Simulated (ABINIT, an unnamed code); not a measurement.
# K3AlH6 (I4/mmm): bands and cutoff in G0W0 with ABINIT, part 2 of 2

What does each rung of G0W0 on K3AlH6 (I4/mmm) buy?

ABINIT 10.8.3; LDA and many-body steps on it, plane waves. Known limits of the many-body steps: not at the basis limit; coarse k mesh.

So far. Step 3 (Screening, 2×2×2 mesh, 50 bands, screening to 62.6 eV): Local fields lower ε∞ by 14 %. On a Γ-centred mesh this coarse the value itself is usually too large, while a short band sum pulls it down. Step 4 (50 bands, 62.6 eV): The gap on the mesh goes from 1.33 eV to 3.21 eV, a correction of +1.88 eV.

## (6) 122 bands, 114.3 eV

This step: G0W0 on LDA, plane waves, norm-conserving pseudopotentials.

run.abi reads:

```
acell 3*1.0 Angstrom
rprim 
  -2.926296000000 2.926296000000 4.621290000000
  2.926296000000 -2.926296000000 4.621290000000
  2.926296000000 2.926296000000 -4.621290000000
ntypat 3
znucl 19 13 1
natom 10
typat 1 1 1 2 3 3 3 3 3 3
xred 
  0.250000000000 0.750000000000 0.500000000000
  0.750000000000 0.250000000000 0.500000000000
  0.500000000000 0.500000000000 0.000000000000
  0.000000000000 0.000000000000 0.000000000000
  0.000000000000 0.704168000000 0.704168000000
  0.704168000000 0.000000000000 0.704168000000
  0.295832000000 0.000000000000 0.295832000000
  0.000000000000 0.295832000000 0.295832000000
  0.209262000000 0.209262000000 0.000000000000
  0.790738000000 0.790738000000 0.000000000000
pp_dirpath "pseudos"
pseudos "K.upf, Al.upf, H.upf"
ecut 32
ngkpt 2 2 2
nshiftk 1
shiftk 0 0 0
kptopt 1
chksymbreak 0
istwfk *1
occopt 1
irdwfk 1
optdriver 4
nband 122
gwcalctyp 0
ecutsigx 32
symsigma 1
nkptgw 2
kptgw 
  0.5000000000 0.5000000000 0.0000000000
  0.0000000000 0.0000000000 0.0000000000
bdgw 
  17 20
  17 20
ecuteps 4.2
irdscr 1
ppmodel 1
indata_prefix "in"
outdata_prefix "out"
tmpdata_prefix "tmp"
```

Run with:

```sh
$ OMP_NUM_THREADS=1 mpirun -n 4 abinit run.abi > log
```

Numbers of over 12 decimals in the logs are rounded to 6 here.

What it wrote:

```text
.Version 10.8.3 of ABINIT. v10.8.2 released Aug 2026.

 Symmetries : space group I4/m m m (#139); Bravais tI (body-center tetrag.)
[... echo of the input left out ...]
== DATASET  1 ==================================================================
-   mpi_nproc: 4, omp_nthreads: 1 (-1 if OMP is not activated)

--- !DatasetInfo
iteration_state: {dtset: 1, }
dimensions: {natom: 10, nkpt: 4, mband: 122, nsppol: 1, nspinor: 1, nspden: 1, mpw: 9282, }
cutoff_energies: {ecut:  32.0, pawecutdg:  -1.0, }
electrons: {nelect:   3.60000000E+01, charge:   0.00000000E+00, occopt:   1.00000000E+00, tsmear:   1.00000000E-02, }

 SIGMA: Calculation of the GW corrections

 Based on a program developped by R.W. Godby, V. Olevano, G. Onida, and L. Reining.
 Incorporated in ABINIT by V. Olevano, G.-M. Rignanese, and M. Torrent.
.Using double precision arithmetic ; gwpc =  8

[... cell and pseudopotentials left out ...]
--------------------------------------------------------------------------------

 ==== K-mesh for the wavefunctions ====
 Number of points in the irreducible wedge :     4
[... list of points left out ...]
 Together with 16 symmetry operations and time-reversal symmetry
 yields     8 points in the full Brillouin Zone.

 ==== Q-mesh for screening function ====
 Number of points in the irreducible wedge :     4
[... list of points left out ...]
 Together with 16 symmetry operations and time-reversal symmetry
 yields     8 points in the full Brillouin Zone.

 vcoul_init : cutoff-mode = AUXILIARY_FUNCTION
 q-points for optical limit:   1
     1)      0.000010    0.000020    0.000030
 setmesh: FFT mesh size selected  =   120x  120x  120
          total number of points  =      1728000

 Number of electrons calculated from density =   36.0000; Expected =   36.0000
[...]
number of omega for Sigma on real axis              0
 max omega for Sigma on real axis  [eV]           0.00
 zcut for avoiding poles [eV]                     0.10

 EPSILON^-1 parameters (SCR file):
 dimension of the eps^-1 matrix on file            445
 dimension of the eps^-1 matrix used               445
 number of plane-waves for wavefunctions          9207
 number of bands                                   122
 number of q-points in IBZ                           4
 number of frequencies                               2
 number of real frequencies                          1
 number of imag frequencies                          1

 matrix elements of self-energy operator (all in [eV])

 Perturbative Calculation

--- !SelfEnergy_ee
iteration_state: {dtset: 1, }
kpoint     : [   0.500,    0.500,    0.000, ]
spin       : 1
KS_gap     :    1.675
QP_gap     :    3.713
Delta_QP_KS:    2.038
data: !SigmaeeData |
     Band     E0 <VxcDFT>   SigX SigC(E0)      Z dSigC/dE  Sig(E)    E-E0       E
       17   1.173 -10.272 -12.815   1.555   0.796  -0.256 -11.058  -0.787   0.386
       18   2.659 -11.422 -13.976   1.730   0.789  -0.268 -12.072  -0.650   2.009
       19   4.334  -7.708  -3.158  -2.899   0.841  -0.189  -6.320   1.389   5.722
[...]
--- !SelfEnergy_ee
iteration_state: {dtset: 1, }
kpoint     : [   0.000,    0.000,    0.000, ]
spin       : 1
KS_gap     :    2.919
QP_gap     :    4.931
Delta_QP_KS:    2.013
data: !SigmaeeData |
     Band     E0 <VxcDFT>   SigX SigC(E0)      Z dSigC/dE  Sig(E)    E-E0       E
[...]
19   3.991  -8.167  -3.850  -2.839   0.831  -0.203  -6.939   1.228   5.219
       20   5.572  -8.175  -3.251  -2.946   0.838  -0.194  -6.518   1.657   7.229

== END DATASET(S) ==============================================================
================================================================================

 -outvars: echo values of variables after computation  --------
           etotal      0.0000000000E+00
            nband         122
             nkpt           4
          spgroup         139
 [... the other variables as echoed above ...]

 Calculation completed.
```

This step gave:

* G0W0 gap on the points computed: 3.210 eV
* starting gap on the mesh: 1.333 eV
* k of the valence top: 0.5, 0.5, 0
* k of the conduction bottom: 0, 0, 0
* Z at the valence top: 0.789
* Z at the conduction bottom: 0.831
* least direct G0W0 gap on the computed points: 3.713 eV

Against G0W0 in ABINIT (2×2×2 mesh, 50 bands, screening to 62.6 eV, Godby-Needs plasmon pole), the gap moves by −0.001 eV.

## (7) Screening, 2×2×2 mesh, 275 bands, screening to 176.9 eV

This step: RPA screening on LDA, plane waves, norm-conserving pseudopotentials.

run.abi: that of step 6 with these lines changed.

```diff
@@ -31,17 +31,8 @@
 irdwfk 1
-optdriver 4
-nband 122
-gwcalctyp 0
-ecutsigx 32
-symsigma 1
-nkptgw 2
-kptgw 
-  0.5000000000 0.5000000000 0.0000000000
-  0.0000000000 0.0000000000 0.0000000000
-bdgw 
-  17 20
-  17 20
-ecuteps 4.2
-irdscr 1
-ppmodel 1
+optdriver 3
+nband 275
+ecuteps 6.5
+inclvkb 2
+awtr 1
+symchi 1
 indata_prefix "in"
```

What it wrote:

```text
.Version 10.8.3 of ABINIT. v10.8.2 released Aug 2026.

 Symmetries : space group I4/m m m (#139); Bravais tI (body-center tetrag.)
[... echo of the input left out ...]
== DATASET  1 ==================================================================
-   mpi_nproc: 4, omp_nthreads: 1 (-1 if OMP is not activated)

--- !DatasetInfo
iteration_state: {dtset: 1, }
dimensions: {natom: 10, nkpt: 4, mband: 275, nsppol: 1, nspinor: 1, nspden: 1, mpw: 9282, }
cutoff_energies: {ecut:  32.0, pawecutdg:  -1.0, }
[...]
--------------------------------------------------------------------------------
[... chi0 elements left out ...]
 For q-point:  0.000010 0.000020 0.000030
  dielectric constant =   3.2616
  dielectric constant without local fields =   3.7804

  Average fulfillment of the sum rule on Im[epsilon] for q-point    1 :     76.34  [%]
[... wings left out ...]
  q-point number  2        q = ( 0.500000, 0.000000, 0.000000) [r.l.u.]
--------------------------------------------------------------------------------
[... chi0 elements left out ...]
  Average fulfillment of the sum rule on Im[epsilon] for q-point    2 :     78.74  [%]

 [... 2 further q-points ...]
```

Numbers from this step:

```yaml
eps_infinity_with_local_fields_on_this_mesh_along_the_program_s_q_direction: 3.262
the_same_without_local_fields: 3.780
plasma_frequency: 17.71 eV
plane_waves_in_the_screening_matrix: 823
```

## (8) 275 bands, 176.9 eV

This step: G0W0 on LDA, plane waves, norm-conserving pseudopotentials.

run.abi: that of step 7 with these lines changed.

```diff
@@ -31,8 +31,17 @@
 irdwfk 1
-optdriver 3
+optdriver 4
 nband 275
+gwcalctyp 0
+ecutsigx 32
+symsigma 1
+nkptgw 2
+kptgw 
+  0.5000000000 0.5000000000 0.0000000000
+  0.0000000000 0.0000000000 0.0000000000
+bdgw 
+  17 20
+  17 20
 ecuteps 6.5
-inclvkb 2
-awtr 1
-symchi 1
+irdscr 1
+ppmodel 1
 indata_prefix "in"
```

What it wrote:

```text
.Version 10.8.3 of ABINIT. v10.8.2 released Aug 2026.

 Symmetries : space group I4/m m m (#139); Bravais tI (body-center tetrag.)
[... echo of the input left out ...]
== DATASET  1 ==================================================================
-   mpi_nproc: 4, omp_nthreads: 1 (-1 if OMP is not activated)

--- !DatasetInfo
iteration_state: {dtset: 1, }
dimensions: {natom: 10, nkpt: 4, mband: 275, nsppol: 1, nspinor: 1, nspden: 1, mpw: 9282, }
cutoff_energies: {ecut:  32.0, pawecutdg:  -1.0, }
[...]
Band     E0 <VxcDFT>   SigX SigC(E0)      Z dSigC/dE  Sig(E)    E-E0       E
[...]
19   3.991  -8.167  -3.850  -3.052   0.829  -0.207  -7.118   1.048   5.040
       20   5.572  -8.175  -3.251  -3.179   0.835  -0.197  -6.717   1.458   7.030

== END DATASET(S) ==============================================================
================================================================================

 -outvars: echo values of variables after computation  --------
           etotal      0.0000000000E+00
            nband         275
             nkpt           4
          spgroup         139
 [... the other variables as echoed above ...]

 Calculation completed.
```

Numbers from this step:

* G0W0 gap on the points computed: 3.344 eV
* starting gap on the mesh: 1.333 eV
* k of the valence top: 0.5, 0.5, 0
* k of the conduction bottom: 0, 0, 0
* least direct G0W0 gap on the computed points: 3.860 eV

Against G0W0 in ABINIT (2×2×2 mesh, 122 bands, screening to 114.3 eV, Godby-Needs plasmon pole), the gap moves by +0.134 eV.

## (9) Side by side

```csv
run,mesh,bands,screening cutoff (eV),DFT gap (eV),gap on the mesh (eV),direct (eV),ε∞ used
"50 bands, 62.6 eV",2×2×2,50,62.6,1.333,3.211,3.649,3.23
"122 bands, 114.3 eV",2×2×2,122,114.3,1.333,3.210,3.713,3.25
"275 bands, 176.9 eV",2×2×2,275,176.9,1.333,3.344,3.860,3.26
```

## (10) Results

| Item | Value |
| --- | --- |
| 50 bands, 62.6 eV | 3.211 eV |
| 122 bands, 114.3 eV | 3.210 eV |
| 275 bands, 176.9 eV | 3.344 eV |
| known limits | not at the basis limit; coarse k mesh |

In words: From the first rung to the last the gap moves by +0.13 eV. The gap turns back along the series, so no limit is drawn from it. In the G0W0 runs levels were corrected at 2 k points alone, so a gap called «on the mesh» is the least over those, and an edge elsewhere would be missed. The 2×2×2 mesh is coarse for this cell, which bears on the long-range parts of exchange and screening.

[Paths, hosts, dates, memory and timing lines, banners, echoed tables and standing remarks are left out of the program output.]

[Logs are printed without paths, hosts, clocks, repeated set-up lines and the standing remarks that a program may print on its own settings, such as how far it seeks lower states.]

[Runs of the session that timed out or met a known fault of the program may be left out.]

[Hosts, paths, dates, database ids (printed as entryN), source tags and the programs' standing remarks are cut or masked in the printed files.]

[G0W0 gaps are taken among the corrected bands and points alone; a level outside them can change the order at an edge.]

[Where the unnamed code stands beside ABINIT at settings called matched, ABINIT's density can come from a denser mesh and the files from another edition; pairs whose starting gaps differed by over 0.03 eV were left out, so agreement reads better than it is.]
